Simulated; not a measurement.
# Polarisability and absorbance of two-dimensional ZrSe2 (model structure), part 2 of 2

Wanted: the polarisability per area and the absorbance of a ZrSe2 (model structure) sheet. The structure is a model built here, which may or may not match a known phase.

DFT, PBE, plane-wave PAW, default files, scalar-relativistic, independent-particle optical response without local fields.

So far. Step 3 (Ground state and bands): There is a gap, 0.51 eV on the path, so no carriers' term is needed.

### Step 4. Spectrum

With the density converged, the vertical transitions are summed over the zone.

This step: DFT, PBE, plane-wave PAW, default files, scalar-relativistic, independent-particle optical response without local fields.

input.yaml

```yaml
crystal:
  lattice:
    - [3.8009539186, 0.0, 0.0]
    - [-1.9004769593, 3.2917226521, 0.0]
    - [0.0, 0.0, 18.16]
  atoms:
    - { symbol: Zr, position: [0.3333333333, 0.6666666667, 0.5] }
    - { symbol: Se, position: [0.0, 0.0, 0.5870583617] }
    - { symbol: Se, position: [0.6666666667, 0.3333333333, 0.4129416383] }
kpoints:
  mp_grid: { grid: [8, 8, 1] }
scf:
  occupations: { method: fixed }
hamiltonian:
  xc: pbe
  pseudopotentials: { kind: paw }
output:
  optics:
    e_range: [0, 20]
    de: 0.05
    sigma: 0.1
    nscf_kmesh: { grid: [15, 15, 1] }
    bands: { spectra_wanted_up_to: 20 }
```

Command:

```console
> dft run input.yaml --threads 4 --pin off --max-ram 8192MiB --backend cpu --events-out ev --progress --plain --runs-dir out
```

Numbers of over 12 decimals in the logs are rounded to 6 here.

Output:

```text
[...]
Crystal: 3 atoms, lattice volume = 227.212 Å³
Basis set: ecut = 420 eV, 4417 PW (Γ)
Bands: 27, of which v1, the nominal top of the filled ones, is band 22 counted from 1 (21 counted from 0)
Symmetry: 12 space group operations
[...]
k-points: 10 of 64
[...]
SCF iter   1: F=—  HF=-15126.058268 eV  |F-HF|=—  |Δ(HF+E_count)|=         —  Δρ=7.46e-4  dr2=1.78e-3  ethr=1.77e-3  ⟨swp⟩=5.0  Hψ=975  notcnv=0  defer=29
[...]
SCF iter   9: F=-15126.058669 eV  HF=-15126.058669 eV  |F-HF|=1.82e-11  |Δ(HF+E_count)|=  2.00e-11  Δρ=1.65e-8  dr2=5.40e-13  ethr=1.00e-12  ⟨swp⟩=10.8  Hψ=1030  notcnv=0
SCF 1 converged in 9 iterations: F = -15126.058669 eV  dr2 = 5.40e-13
[...]
output.optics: what the bands over the 96 summed would add to eps1, eps2 and the energy-loss function is held between a lower and an upper bound (5 Lanczos steps). eps1, eps2 and their loss function (loss_summed_bands) are given on every row as the summed bands alone make them. Along an axis, on a row where the two bounds hold the loss function to about 1 % of the greater of itself and 0.5 % of |1/eps|, its cell (loss_completed) is given, with the completed eps1 and eps2 that it is formed of (a cell that is left empty reads nan in the table and null in the record). The two bounds hold it so along every axis on all 401 rows up to 20.000 eV. [rest of the remark cut]
SCF converged after 9 iterations
Free energy (F): -15126.058669 eV
[...]
Internal energy: -15126.058669 eV  (E = F + TS)
E sigma→0 (E₀):  -15126.058669 eV
Fermi energy:    -0.770819 eV
[...]
--- Band table (eV; the first three rows and the last of 10) ---
  k-point 0: bands = [... 18 lower, -3.2534, -1.8721, -0.7708, -0.7708, 0.3551, 0.3551, 0.9467, 3.7170, ... 1 higher]
  k-point 1: bands = [... 18 lower, -3.1828, -1.8332, -1.5508, -1.2272, 0.3971, 0.8600, 1.2628, 3.0051, ... 1 higher]
  k-point 2: bands = [... 18 lower, -3.2399, -3.0806, -1.7148, -1.5364, 0.1020, 1.4409, 1.7013, 2.9054, ... 1 higher]
  k-point 9: bands = [... 18 lower, -3.6441, -2.9827, -2.9225, -2.5096, 0.9039, 1.6857, 1.7666, 3.3399, ... 1 higher]
```

It took 14 s on 4 threads of AMD EPYC 9R45, shared host; peak memory 1.5 GiB.

Numbers from this step:

- static polarisability along x: 7.584 Å
- onset (0.5 % absorbance, or the direct gap if higher): 1.126 eV
- strongest absorbance peak: 1.796 eV
- peak absorbance: 19.52 %
- least direct gap on the mesh: 1.126 eV
- bands summed: 96
- spectra valid up to: 25.92 eV
- program's estimate of the k-sum error in Im epsilon: 0.06 %
- electrons in the f-sum: 22.88

The absorbance of the free sheet, E ∥ x or y has structure finer than the step of the table below, so its rows give means over 0.5 eV, whole bins alone (the curve runs from 0 to 20 eV). Peaks (eV: height): 1.80: 19.5, 4.35: 16.5, 5.70: 16.1, 8.30: 13.6, 9.45: 11.4, 11.15: 10.6, 11.95: 9.98.

The absorbance of the free sheet, E ∥ x or y by photon energy; means over each step:

```
photon energy (eV)  absorbance of the free sheet, E ∥ x or y (%)
               0.5                                             0
               1.0                                         0.883
               1.5                                          9.00
               2.0                                          12.4
               2.5                                          3.83
               3.0                                          2.47
               3.5                                          5.30
               4.0                                          8.32
               4.5                                          14.9
               5.0                                          15.5
               5.5                                          14.6
               6.0                                          12.0
               6.5                                          6.89
               7.0                                          6.78
               7.5                                          7.16
               8.0                                          8.97
               8.5                                          10.3
               9.0                                          8.48
               9.5                                          9.93
              10.0                                          8.05
              10.5                                          6.88
              11.0                                          9.45
              11.5                                          8.01
              12.0                                          9.18
              12.5                                          7.11
              13.0                                          6.73
              13.5                                          5.01
              14.0                                          4.66
              14.5                                          5.55
              15.0                                          4.09
              15.5                                          2.38
              16.0                                          2.68
              16.5                                          2.70
              17.0                                          1.89
              17.5                                          1.94
              18.0                                          1.94
              18.5                                          1.68
              19.0                                          1.37
              19.5                                          1.27
```

The Im polarisability per area, E ∥ x or y has structure finer than the step of the table below, so its rows give means over 0.5 eV, whole bins alone (the curve runs from 0 to 20 eV). Peaks (eV: height): 1.80: 21.5, 4.35: 7.21.

The Im polarisability per area, E ∥ x or y by photon energy; means over each step:

```
photon energy (eV)  Im polarisability per area, E ∥ x or y (Å)
               0.5                                           0
               1.0                                        1.22
               1.5                                        10.3
               2.0                                        11.9
               2.5                                        2.56
               3.0                                        1.32
               3.5                                        2.50
               4.0                                        3.59
               4.5                                        6.19
               5.0                                        5.83
               5.5                                        4.93
               6.0                                        3.61
               6.5                                        1.79
               7.0                                        1.63
               7.5                                        1.62
               8.0                                        1.94
               8.5                                        2.15
               9.0                                        1.62
               9.5                                        1.84
              10.0                                        1.38
              10.5                                        1.11
              11.0                                        1.49
              11.5                                        1.19
              12.0                                        1.33
              12.5                                       0.964
              13.0                                       0.876
              13.5                                       0.615
              14.0                                       0.549
              14.5                                       0.638
              15.0                                       0.449
              15.5                                       0.247
              16.0                                       0.271
              16.5                                       0.265
              17.0                                       0.179
              17.5                                       0.178
              18.0                                       0.173
              18.5                                       0.146
              19.0                                       0.115
              19.5                                       0.104
```

The Re polarisability per area, E ∥ x or y by photon energy:

photon energy (eV), Re polarisability per area, E ∥ x or y (Å) and a bar from the least value:
```
      0.0        7.6 ###################
      0.5        8.1 ###################
      1.0       11.3 ########################
      1.5       15.9 ##############################
      2.0       -5.9 
      2.5       -1.2 ######
      3.0        1.6 ##########
      3.5        3.7 #############
      4.0        2.8 ############
      4.5        1.8 ###########
      5.0        0.4 #########
      5.5       -1.0 #######
      6.0       -2.2 #####
      6.5       -1.4 ######
      7.0       -0.4 ########
      7.5       -0.6 #######
      8.0        0.0 ########
      8.5       -1.1 #######
      9.0       -0.6 #######
      9.5       -1.1 #######
     10.0       -0.9 #######
     10.5       -0.7 #######
     11.0       -0.5 #######
     11.5       -0.9 #######
     12.0       -1.0 #######
     12.5       -0.9 #######
     13.0       -1.1 #######
     13.5       -1.0 #######
     14.0       -0.8 #######
     14.5       -0.8 #######
     15.0       -0.9 #######
     15.5       -0.8 #######
     16.0       -0.6 #######
     16.5       -0.7 #######
     17.0       -0.6 #######
     17.5       -0.5 #######
     18.0       -0.5 #######
     18.5       -0.5 #######
     19.0       -0.4 #######
     19.5       -0.4 ########
     20.0       -0.3 ########
```

### Step 5. Static response with local fields

A static field by perturbation theory: the induced potential is included, and the Born charges come with it.

This step: DFT, PBE, plane-wave PAW, default files, scalar-relativistic, static field response by perturbation theory with local fields.

input.yaml, the sections that differ from step 4:

```yaml
crystal:
  lattice:
    - [3.8009539186, 0.0, 0.0]
    - [-1.9004769593, 3.2917226521, 0.0]
    - [0.0, 0.0, 18.16]
  atoms:
    - { symbol: Zr, position: [0.3333333333, 0.6666666667, 0.5] }
    - { symbol: Se, position: [0.0, 0.0, 0.5870583617] }
    - { symbol: Se, position: [0.6666666667, 0.3333333333, 0.4129416383] }
  periodic: [true, true, false]
dielectric: {}
# kpoints, scf, hamiltonian: as in step 4
# output: removed
```

Output:

```text
[...]
Warning: crystal.symmetry: narrowed to the stabiliser of the run's FFT grids — unitary ops 12 → 6. A dielectric: run reduces its k-points by its symmetry operations and, unless it solves one direction alone, fills in the field directions that it does not solve by them, which is exact only for operations that map its FFT grids onto themselves: under any other, a row that it fills in would bear another direction's share of the grids' error, or an atom's Born charges a like atom's. Excluded: 6 operations. The run can therefore solve more perturbations, solve them on more k-points, or both, and cost more. [rest of the remark cut]
[...]
Crystal: 3 atoms, lattice volume = 376.901 Å³
Basis set: ecut = 420 eV, 7373 PW (Γ), exchange–correlation on 54×54×432 points (8 copies of the dense FFT grid, shifted against one another)
Bands: 27, of which v1, the nominal top of the filled ones, is band 22 counted from 1 (21 counted from 0)
Symmetry: 12 space group operations
k-points: 21 of 64 (irreducible under 2 space group operations, time reversal used)
[...]
SCF iter   1: F=—  HF=-15126.060197 eV  |F-HF|=—  |Δ(HF+E_count)|=         —  Δρ=5.85e-4  dr2=1.43e-3  ethr=1.77e-3  ⟨swp⟩=6.2  Hψ=2415  notcnv=0  defer=61
[...]
SCF iter   8: F=-15126.058583 eV  HF=-15126.058583 eV  |F-HF|=3.73e-10  |Δ(HF+E_count)|=   1.61e-8  Δρ=1.02e-7  dr2=4.20e-11  ethr=1.00e-12  ⟨swp⟩=16.9  Hψ=2849  notcnv=0
SCF 1 converged in 8 iterations: F = -15126.058583 eV  dr2 = 4.20e-11
[...]
DFPT response loops at Γ: preconditioner auto → none (the input reference at scf.mixing.eps_inf says where Resta's filter doesn't serve); β = 0.50; Broyden in place of MSR1
── the response to a field inside a basis, on 10×10×1 k-points: an SCF that follows is theirs, and a resumed run solves both again ──
Bands: 23, of which v1, the nominal top of the filled ones, is band 22 counted from 1 (21 counted from 0)
k-points: 30
[...]
Eigensolver: Dense (30 Hₖ)
SCF iter   1: F=—  HF=-15126.054816 eV  |F-HF|=—  |Δ(HF+E_count)|=         —  Δρ=1.13e-4  dr2=7.63e-5  ethr=1.00e-1
[...]
SCF iter   5: F=-15126.054806 eV  HF=-15126.054806 eV  |F-HF|=8.05e-9  |Δ(HF+E_count)|=   6.22e-8  Δρ=9.26e-7  dr2=2.55e-9  ethr=2.48e-10
SCF 1 converged in 5 iterations: F = -15126.054806 eV  dr2 = 2.55e-9
[...]
SCF converged after 8 iterations
Free energy (F): -15126.058583 eV
[...]
Internal energy: -15126.058583 eV  (E = F + TS)
E sigma→0 (E₀):  -15126.058583 eV
Fermi energy:    -5.627093 eV
[...]
--- Band table (eV; the first three rows and the last of 21) ---
  k-point 0: bands = [... 18 lower, -8.1097, -6.7284, -5.6271, -5.6271, -4.5011, -4.5011, -3.9095, -1.1393, ... 1 higher]
  k-point 1: bands = [... 18 lower, -8.0391, -6.6895, -6.4071, -6.0835, -4.4592, -3.9963, -3.5935, -1.8513, ... 1 higher]
  k-point 2: bands = [... 18 lower, -8.0961, -7.9369, -6.5710, -6.3927, -4.7543, -3.4154, -3.1550, -1.9510, ... 1 higher]
  k-point 20: bands = [... 18 lower, -8.2147, -7.9038, -7.8961, -7.0545, -3.9534, -3.5216, -2.8815, -1.7850, ... 1 higher]
--- Dielectric response (ions clamped): 3 representative field directions + reference, inside a basis on a mesh of 100 k-points (Σ response iterations 15) ---
  ε∞ (high-frequency dielectric tensor):
        3.981543    -0.000000     0.000000
       -0.000000     3.981543    -0.000000
        0.000000    -0.000000     1.173356
  α∞ (the layer's polarisability for a field applied outside it; Å, Gaussian; ε∞ is over the cell's 30.124 Å):
        7.147311    -0.000000     0.000000
       -0.000000     7.147311    -0.000000
        0.000000    -0.000000     0.415566
  Born effective charges Z* (e; rows j = field, columns β = displacement):
    site 0:
         7.57831   -0.00000    0.00000
        -0.00000    7.57831    0.00000
         0.00000   -0.00000    0.32606
    site 1:
        -3.78916    0.00000   -0.00000
         0.00000   -3.78916   -0.00000
        -0.00000    0.00000   -0.16303
    site 2:
        -3.78916    0.00000   -0.00000
        -0.00000   -3.78916   -0.00000
        -0.00000    0.00000   -0.16303
  Z* charge neutrality: 5.173e-3 e pre-enforcement
  solved inside a basis spanned on kpoints, on 10×10×1 k-points transformed towards the longest dipole: ε∞ is read to err by 1.7e-2, Z* by 8.1e-2 e (field_mesh: kpoints solves on kpoints); Z* is corrected for what the basis lacks
```

The job ended after 23 s (4 threads; peak memory 1.6 GiB).

This step gave:

```
static polarisability along x : 7.147 Å
```

Polarisability per area with local fields (Å):

```
7.15 0.00 0.00
0.00 7.15 0.00
0.00 0.00 0.42
```

Diagonal elements. Born, by row:

```
atom  Z*xx (e)  Z*yy (e)  Z*zz (e)
 Zr1     7.578     7.578     0.326
 Se2    -3.789    -3.789    -0.163
 Se3    -3.789    -3.789    -0.163
```

The principal values of the polarisability per area with local fields are 0.42, 7.15 and 7.15 Å.

### Step 6. Summary of results

```yaml
gap_on_the_path: 0.507 eV
least_direct_gap_on_the_path: 1.13 eV
static_polarisability_along_x: 7.58 Å
onset_0p5_absorbance_or_the_direct_gap_if_higher: 1.13 eV
strongest_absorbance_peak: 1.80 eV
peak_absorbance: 19.5 %
static_polarisability_along_x_static_response_with_local_fields: 7.15 Å
```

In words: At this level (PBE, independent particles) the ZrSe2 sheet has a static in-plane polarisability of 7.58 Å (7.15 Å with local fields) and absorbs 5.8 % of green light at normal incidence. The gap is indirect (0.51 eV), so absorption without phonons can begin only at the direct gap of 1.13 eV. Lines 0.1 eV wide carry a tail of absorption under the direct gap, past the threshold already at 1.05 eV. In the base run the highest peak of the absorbance is 19.5 % of normally incident light, at 1.80 eV (E ∥ x, up to 20 eV). With local fields and the functional's kernel the static response is 7.15 against 7.58 for independent particles (-6 %). In the base spectrum excitons and phonon-assisted transitions are missing, and so are local fields; PBE gaps are as a rule too small, which pulls the onset down and the polarisability up. In the base run ε includes the program's bounded estimate of what the bands above those summed add. In the base run the cell is 18.2 Å high, and the in-plane polarisability is (ε − 1) times that height over 4π; a run in another cell uses its own height.

[Logs are printed without paths, hosts, clocks, repeated set-up lines and the standing remarks that a program may print on its own settings, such as how far it seeks lower states.]

[Hosts, paths, dates, database ids (printed as entryN), source tags and the programs' standing remarks are cut or masked in the printed files.]
